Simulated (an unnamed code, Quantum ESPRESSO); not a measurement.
# TePb (Fm-3m): faulty phonon inputs

What do faulty inputs do to a phonon run on TePb (Fm-3m)?

Method: DFT LDA, scalar-relativistic, plane waves, PseudoDojo norm-conserving pseudopotentials, in Quantum ESPRESSO 7.5.

### Step 1. Set-up

Symmetry: Fm-3m, No. 225, cubic system. Conventional cell: a = 6.381 Å, b = 6.381 Å, c = 6.381 Å, α = 90.00°, β = 90.00°, γ = 90.00°. Nearest to Te lie 6 Pb at 3.19 Å. Nearest to Pb lie 6 Te at 3.19 Å. Farther neighbours and most contacts between anions are not listed.

Coordinates:

```
CELL_PARAMETERS angstrom
-3.19050 0.00000 3.19050
0.00000 3.19050 3.19050
-3.19050 3.19050 0.00000
ATOMIC_POSITIONS crystal
Te 0.50000 0.50000 0.50000
Pb 0.00000 0.00000 0.00000
```

### Step 2. Self-consistent run for the response

Perturbation theory inherits every error of the wavefunctions, so the threshold is set near the limit of the arithmetic. With a gap, occupations are fixed, which also allows the response to an electric field.

Input file scf.in:

```
&control
   calculation = 'scf'
   prefix = 'x'
   outdir = './tmp'
   pseudo_dir = './pseudo'
   tprnfor = .true.
   tstress = .true.
/
&system
   ibrav = 2
   celldm(1) = 12.05833785
   nat = 2
   ntyp = 2
   ecutwfc = 82.0
   occupations = 'fixed'
   nbnd = 17
/
&electrons
   conv_thr = 1.0d-12
   mixing_beta = 0.7
   electron_maxstep = 100
/
ATOMIC_SPECIES
 Te    127.6000  Te.upf
 Pb    207.2000  Pb.upf
ATOMIC_POSITIONS crystal
 Te     0.500000000   0.500000000   0.500000000
 Pb     0.000000000   0.000000000   0.000000000
K_POINTS automatic
 6 6 6 0 0 0
```

On the command line:

```sh
> OMP_NUM_THREADS=1 mpirun -n 2 pw.x -nk 2 -in scf.in > scf.out
```

Output:

```text
[banners, grids, parts of the stress and lines that vanish by symmetry left out]
Program PWSCF v.7.5
     bravais-lattice index     =            2
     lattice parameter (alat)  =      12.0583  a.u.
[...]
kinetic-energy cutoff     =      82.0000  Ry
     charge density cutoff     =     328.0000  Ry
     scf convergence threshold =      1.0E-12
[...]
Exchange-correlation= SLA  PW   NOGX NOGC
                           (   1   4   0   0   0   0   0)
[...]
48 Sym. Ops., with inversion, found
[...]
number of k points=    16
[...]
End of self-consistent calculation
[...]
highest occupied, lowest unoccupied level (ev):     9.3130    9.8889
!    total energy              =    -349.84045733 Ry
[...]
convergence has been achieved in  12 iterations
[...]
atom    1 type  1   force =     0.00000000    0.00000000    0.00000000
     atom    2 type  2   force =     0.00000000    0.00000000    0.00000000
     Total force =     0.000000     Total SCF correction =     0.000000
[...]
total   stress  (Ry/bohr**3)                   (kbar)     P=       -0.03
[...]
XML data file, charge density, pseudopotentials, collected wavefunctions

   JOB DONE.
```

Wall time 19 s (2 MPI ranks of Arm Neoverse V1, shared host).

This step gave:

* volume per atom: 32.48 Å³
* pressure: -0.003000 GPa
* gap on the k-mesh: 0.5759 eV

The cell stands at -0.0030 GPa, close enough for phonons.

### Step 3. Zone-centre response

At q = 0 one unit cell holds all displacements; symmetry groups them into irreducible representations that are solved one by one. The response to a field gives ε∞ and the Born charges, which polar modes need.

Input file ph.in:

```
phonons
&inputph
   prefix = 'x'
   outdir = './tmp'
   fildyn = 'g.dyn'
   tr2_ph = 1.0d-18
   epsil = .true.
/
0.000000000 0.000000000 0.000000000
```

On the command line:

```sh
> OMP_NUM_THREADS=1 mpirun -n 2 ph.x -nk 2 -in ph.in > ph.out
```

Output:

```text
[banners, grids, parts of the stress and lines that vanish by symmetry left out]
[banner, memory and clock lines left out]
Program PHONON v.7.5

     ./tmp/x.save/

     IMPORTANT: XC functional enforced from input :
     Exchange-correlation= PW
                           (   1   4   0   0   0   0   0)
     Any further DFT definition will be discarded
     Please, verify this is what you really want

     G-vector sticks info

     Reading collected, re-writing distributed wavefunctions in ./tmp/

     Number and degeneracy of irreps per q-point
       N         xq(1)         xq(2)         xq(3)   N irreps
       1   0.000000000   0.000000000   0.000000000       2
        3   3

     Calculation of q =    0.0000000   0.0000000   0.0000000

     phonons

     bravais-lattice index     =            2
     lattice parameter (alat)  =      12.0583  a.u.
     unit-cell volume          =     438.3312 (a.u.)^3
     number of atoms/cell      =            2
     number of atomic types    =            2
     kinetic-energy cut-off    =      82.0000  Ry
     charge density cut-off    =     328.0000  Ry
     convergence threshold     =      1.0E-18
     beta                      =       0.7000
     number of iterations used =            4
     Exchange-correlation= PW
                           (   1   4   0   0   0   0   0)

     celldm(1)=   12.05834  celldm(2)=    0.00000  celldm(3)=    0.00000
     celldm(4)=    0.00000  celldm(5)=    0.00000  celldm(6)=    0.00000

     crystal axes: (cart. coord. in units of alat)
               a(1) = ( -0.5000  0.0000  0.5000 )
               a(2) = (  0.0000  0.5000  0.5000 )
               a(3) = ( -0.5000  0.5000  0.0000 )

     reciprocal axes: (cart. coord. in units 2 pi/alat)
               b(1) = ( -1.0000 -1.0000  1.0000 )
               b(2) = (  1.0000  1.0000  1.0000 )
               b(3) = ( -1.0000  1.0000 -1.0000 )

     Atoms inside the unit cell:

     Cartesian axes

     site n.  atom      mass           positions (alat units)
        1  Te    127.6000   tau(    1) = (   -0.50000    0.50000    0.50000  )
        2  Pb    207.2000   tau(    2) = (    0.00000    0.00000    0.00000  )

     Computing dynamical matrix for
                    q = (   0.0000000   0.0000000   0.0000000 )

     49 Sym.Ops. (with q -> -q+G )

     G cutoff = 1208.0614  (  44039 G-vectors)     FFT grid: ( 50, 50, 50)
     number of k points=    16
                       cart. coord. in units 2pi/alat
        k(    1) = (   0.0000000   0.0000000   0.0000000), wk =   0.0092593
        k(    2) = (  -0.1666667   0.1666667  -0.1666667), wk =   0.0740741
        k(    3) = (  -0.3333333   0.3333333  -0.3333333), wk =   0.0740741
        [... further k-points left out ...]

     PseudoPot. # 1 for Te read from file:
     ./pseudo/Te.upf
     Pseudo is Norm-conserving + core correction, Zval = 16.0
     Using radial grid of 1278 points,  6 beta functions with:
                l(1) =   0
                l(2) =   0
                l(3) =   1
                l(4) =   1
                l(5) =   2
                l(6) =   2

     PseudoPot. # 2 for Pb read from file:
     ./pseudo/Pb.upf
     Pseudo is Norm-conserving + core correction, Zval = 14.0
     Using radial grid of 1638 points,  6 beta functions with:
                l(1) =   0
                l(2) =   0
                l(3) =   1
                l(4) =   1
                l(5) =   2
                l(6) =   2

     Mode symmetry, O_h (m-3m)  point group:

     Electric field:
     Dielectric constant
     Born effective charges as d Force / d E

     Atomic displacements:
     There are    2 irreducible representations

     Representation     1      3 modes -  To be done

     Representation     2      3 modes -  To be done

     Alpha used in Ewald sum =   2.8000

     Electric Fields Calculation

      thresh= 1.000E-02 alpha_mix =  0.700 |ddv_scf|^2 =  1.653E-07

      thresh= 4.066E-05 alpha_mix =  0.700 |ddv_scf|^2 =  7.566E-08

      thresh= 2.751E-05 alpha_mix =  0.700 |ddv_scf|^2 =  1.372E-09

      thresh= 3.704E-06 alpha_mix =  0.700 |ddv_scf|^2 =  8.737E-11

      thresh= 9.347E-07 alpha_mix =  0.700 |ddv_scf|^2 =  4.714E-12

      thresh= 2.171E-07 alpha_mix =  0.700 |ddv_scf|^2 =  8.274E-15

      thresh= 9.096E-09 alpha_mix =  0.700 |ddv_scf|^2 =  3.897E-17

      thresh= 6.243E-10 alpha_mix =  0.700 |ddv_scf|^2 =  1.500E-18

      thresh= 1.225E-10 alpha_mix =  0.700 |ddv_scf|^2 =  6.235E-21

     End of electric fields calculation

          Dielectric constant in cartesian axis

          (      36.391615088      -0.000000000      -0.000000000 )
          (      -0.000000000      36.391615088       0.000000000 )
          (      -0.000000000       0.000000000      36.391615088 )

          Effective charges (d Force / dE) in cartesian axis without acoustic sum rule applied (asr)

           atom    1  Te    Mean Z*:       -5.67331
      Ex  (       -5.67331        0.00000        0.00000 )
      Ey  (        0.00000       -5.67331       -0.00000 )
      Ez  (        0.00000       -0.00000       -5.67331 )
           atom    2  Pb    Mean Z*:        5.62721
      Ex  (        5.62721        0.00000        0.00000 )
      Ey  (        0.00000        5.62721       -0.00000 )
      Ez  (        0.00000       -0.00000        5.62721 )

          Effective charges Sum: Mean:       -0.04610
             -0.04610        0.00000        0.00000
              0.00000       -0.04610       -0.00000
              0.00000       -0.00000       -0.04610

          Effective charges (d Force / dE) in cartesian axis with asr applied:
           atom    1  Te    Mean Z*:       -5.65026
      E*x (       -5.65026        0.00000        0.00000 )
      E*y (        0.00000       -5.65026        0.00000 )
      E*z (        0.00000        0.00000       -5.65026 )
           atom    2  Pb    Mean Z*:        5.65026
      E*x (        5.65026       -0.00000       -0.00000 )
      E*y (       -0.00000        5.65026       -0.00000 )
      E*z (       -0.00000       -0.00000        5.65026 )

     Representation #   1 modes #   1   2   3

     Self-consistent Calculation

      thresh= 1.000E-02 alpha_mix =  0.700 |ddv_scf|^2 =  1.401E-06

      thresh= 1.183E-04 alpha_mix =  0.700 |ddv_scf|^2 =  9.322E-07

      thresh= 9.655E-05 alpha_mix =  0.700 |ddv_scf|^2 =  9.509E-10

      thresh= 3.084E-06 alpha_mix =  0.700 |ddv_scf|^2 =  6.101E-11

      thresh= 7.811E-07 alpha_mix =  0.700 |ddv_scf|^2 =  2.307E-12

[...]
End of self-consistent calculation

     Convergence has been achieved

     Representation #   2 modes #   4   5   6

     Self-consistent Calculation

[...]
thresh= 9.734E-05 alpha_mix =  0.700 |ddv_scf|^2 =  7.724E-09

      thresh= 8.789E-06 alpha_mix =  0.700 |ddv_scf|^2 =  1.210E-10

      thresh= 1.100E-06 alpha_mix =  0.700 |ddv_scf|^2 =  4.597E-13

      thresh= 6.780E-08 alpha_mix =  0.700 |ddv_scf|^2 =  7.241E-15

      thresh= 8.510E-09 alpha_mix =  0.700 |ddv_scf|^2 =  1.679E-16

      thresh= 1.296E-09 alpha_mix =  0.700 |ddv_scf|^2 =  3.615E-18

      thresh= 1.901E-10 alpha_mix =  0.700 |ddv_scf|^2 =  5.201E-20

     End of self-consistent calculation

     Convergence has been achieved

     Number of q in the star =    1
     List of q in the star:
          1   0.000000000   0.000000000   0.000000000

          Dielectric constant in cartesian axis

          (      36.391615088      -0.000000000      -0.000000000 )
          (      -0.000000000      36.391615088       0.000000000 )
          (      -0.000000000       0.000000000      36.391615088 )

          Effective charges (d Force / dE) in cartesian axis without acoustic sum rule applied (asr)

           atom    1  Te    Mean Z*:       -5.67331
      Ex  (       -5.67331        0.00000        0.00000 )
      Ey  (        0.00000       -5.67331       -0.00000 )
      Ez  (        0.00000       -0.00000       -5.67331 )
           atom    2  Pb    Mean Z*:        5.62721
      Ex  (        5.62721        0.00000        0.00000 )
      Ey  (        0.00000        5.62721       -0.00000 )
      Ez  (        0.00000       -0.00000        5.62721 )

          Effective charges Sum: Mean:       -0.04610
             -0.04610        0.00000        0.00000
              0.00000       -0.04610       -0.00000
              0.00000       -0.00000       -0.04610

          Effective charges (d Force / dE) in cartesian axis with asr applied:
           atom    1  Te    Mean Z*:       -5.65026
      E*x (       -5.65026        0.00000        0.00000 )
      E*y (        0.00000       -5.65026        0.00000 )
      E*z (        0.00000        0.00000       -5.65026 )
           atom    2  Pb    Mean Z*:        5.65026
      E*x (        5.65026       -0.00000       -0.00000 )
      E*y (       -0.00000        5.65026       -0.00000 )
      E*z (       -0.00000       -0.00000        5.65026 )

     Diagonalizing the dynamical matrix

     q = (    0.000000000   0.000000000   0.000000000 )

 **************************************************************************
     freq (    1) =       0.025562 [THz] =       0.852666 [cm-1]
     freq (    2) =       0.025562 [THz] =       0.852666 [cm-1]
     freq (    3) =       0.025562 [THz] =       0.852666 [cm-1]
     freq (    4) =       1.092626 [THz] =      36.446092 [cm-1]
     freq (    5) =       1.092626 [THz] =      36.446092 [cm-1]
     freq (    6) =       1.092626 [THz] =      36.446092 [cm-1]
 **************************************************************************

     Mode symmetry, O_h (m-3m)  point group:

     freq (   1-   3) =          0.9  [cm-1]   --> T_1u G_15  G_4- I
     freq (   4-   6) =         36.4  [cm-1]   --> T_1u G_15  G_4- I
```

It took 8.6 min on 2 MPI ranks; 17 min of CPU time.

This step gave:

| Property | Result |
| --- | --- |
| miss of the charge sum rule | 0.04610 e |
| largest acoustic frequency at the zone centre before the sum rule | 0.85 cm⁻¹ |
| highest optical zone-centre mode (no LO-TO term) | 36.45 cm⁻¹ |
| lowest optical zone-centre mode | 36.45 cm⁻¹ |
| mean high-frequency dielectric constant | 36.39 |
| largest Born charge in size (third of the trace) | 5.673 e |

Optical modes; normalised displacements of the dynamical-matrix file. Modes at Γ, with each element's share of the kinetic energy:

```
mode  frequency (cm⁻¹)  symmetry  Te %  Pb %
   1              36.4       T1u    62    38
   2              36.4       T1u    62    38
   3              36.4       T1u    62    38
```

Displacements in mode 1 (36.4 cm⁻¹), the largest set to 1:
```
Te1  0.03 -1.00  0.81
Pb2 -0.02  0.61 -0.49
```

Born charge (rows field, columns displacement), before the sum rule (e), principal values of the symmetric part by kind of site:

```
atom  atoms with these values    low  middle   high   mean
 Te1                        1  -5.67   -5.67  -5.67  -5.67
 Pb2                        1   5.63    5.63   5.63   5.63
```

In full for Te1:

```
-5.67  0.00  0.00
 0.00 -5.67  0.00
 0.00  0.00 -5.67
```

High-frequency dielectric tensor:

```
36.39  0.00  0.00
 0.00 36.39  0.00
 0.00  0.00 36.39
```

The acoustic modes at Γ come out as far as 0.8 cm⁻¹ from zero, where they should vanish, a small numerical error; the Born charges miss their sum rule by 0.046 e, which is fair.

### Step 4. Ground state: the stress asked of a hybrid functional under k-point pools

Edit scf.in of step 2 so:

```diff
@@ -14,2 +14,3 @@
    ecutwfc = 82.0
+   input_dft = 'pbe0'
    occupations = 'fixed'
@@ -18,5 +19,5 @@
 &electrons
-   conv_thr = 1.0d-12
+   conv_thr = 1.0d-10
    mixing_beta = 0.7
-   electron_maxstep = 100
+   electron_maxstep = 60
 /
@@ -29,2 +30,2 @@
 K_POINTS automatic
- 6 6 6 0 0 0
+ 2 2 2 0 0 0
```

On the command line:

```sh
> OMP_NUM_THREADS=1 mpirun -n 2 pw.x -nk 2 -in scf.in > scf.out
```

Output:

```text
[banner, memory and clock lines left out]
Program PWSCF v.7.5

     IMPORTANT: XC functional enforced from input :
     Exchange-correlation= PBE0
                           (   6   4   8   4   0   0   0)
     EXX-fraction              =        0.25
     Any further DFT definition will be discarded
     Please, verify this is what you really want

     Message from routine setup :
     BEWARE: nonlinear core correction is not consistent with hybrid XC

 %%%%%%%%%%%%%%%%%%%%%%%%%%%%%%%%%%%%%%%%%%%%%%%%%%%%%%%%%%%%%%%%%%%%%%%%%%%%%%
     Error in routine setup (1):
     stress for hybrid functionals not available with pools
 %%%%%%%%%%%%%%%%%%%%%%%%%%%%%%%%%%%%%%%%%%%%%%%%%%%%%%%%%%%%%%%%%%%%%%%%%%%%%%

     stopping ...
[abort message of the MPI launcher left out]
[abort message of the MPI launcher left out]

```

Run time: 0.54 s. Hardware: 2 MPI ranks.

The program refused the input: “Error in routine setup (1): stress for hybrid functionals not available with pools”.

The fault: the stress asked of a hybrid functional under k-point pools.

Without stress or pools pw.x would run, but ph.x has no response for exact exchange either; displaced cells are the way.

### Step 5. What came out

```json
{"The stress asked of a hybrid functional under k-point pools (pw.x)": "refused: Error in routine setup (1): stress for hybrid functionals not available with pools"}
```

What this shows: An error message ends the chain for the stress asked of a hybrid functional under k-point pools.

[Host names and launcher messages were left out of these logs when they were recorded.]

[Logs are printed without paths, hosts, clocks, repeated set-up lines and the standing remarks that a program may print on its own settings, such as how far it seeks lower states.]

[Hosts, paths, dates, database ids (printed as entryN), source tags and the programs' standing remarks are cut or masked in the printed files.]
